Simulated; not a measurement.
Records of electronic-structure calculations.

### BePd (Pm-3m): phonons and vibrational spectra

It takes space group Pm-3m (No. 221, cubic). The conventional cell has a = 2.797 Å, b = 2.797 Å, c = 2.797 Å, α = 90.00°, β = 90.00°, γ = 90.00°. Nearest to Be lie 8 Pd at 2.42 Å. Pd has 8 Be at 2.42 Å nearest. Farther neighbours are not listed.

```
method                                                  : DFT PBEsol, scalar-relativistic, plane waves, PAW; PAW set soft_1
program                                                 : unnamed code
settings of one run                                     : cutoff 420 eV, 16×16×16 k-mesh, 4×4×4 q-mesh, Methfessel-Paxton occupations, smearing width 0.2 eV, PAW set soft 1
cost                                                    : 4 runs, 3.4 min in all on 4 threads of Intel Xeon Platinum 8375C at 2.90GHz (Ice Lake), shared host (the runs of this entry)
notes                                                   : The program’s warnings: eigensolver not converged. With no gap, or one that is small against the smearing, the frequencies hang on the k mesh and the smearing, most of all near Kohn anomalies. The PAW files were made for PBE and serve the other functionals too. A phonon run warned that its eigensolver left some bands unconverged in a pass. These are harmonic frequencies at zero temperature: anharmonic shifts, linewidths and thermal expansion are left out.
space group after relaxation (within 0.01 Å)            : Pm-3m
volume per atom                                         : 10.9 Å³
electronic character                                    : no gap on this mesh
highest optical mode at the zone centre (no LO-TO term) : 380 cm⁻¹
lowest optical zone-centre mode                         : 380 cm⁻¹
lowest mode on the q mesh (acoustic modes at Γ apart)   : 80.8 cm⁻¹
highest frequency on the path or at a solved wavevector : 463 cm⁻¹
zero-point energy per atom                              : 50.6 meV
heat capacity at 300 K                                  : 21.2 J/(mol atoms K)
vibrational entropy at 300 K                            : 23.9 J/(mol atoms K)
Debye temperature (second moment)                       : 561 K
imaginary modes on the 4×4×4 q mesh                     : none
```

The structure is a minimum as far as tested: no mode is imaginary at the 10 irreducible wavevectors of the 4×4×4 mesh, and the softest away from the acoustic zeros lies at 81 cm⁻¹. The optical modes at Γ form one degenerate level at 380 cm⁻¹.

[Logs are printed without paths, hosts, clocks, repeated set-up lines and the standing remarks that a program may print on its own settings, such as how far it seeks lower states.]

[Hosts, paths, dates, database ids (printed as entryN), source tags and the programs' standing remarks are cut or masked in the printed files.]
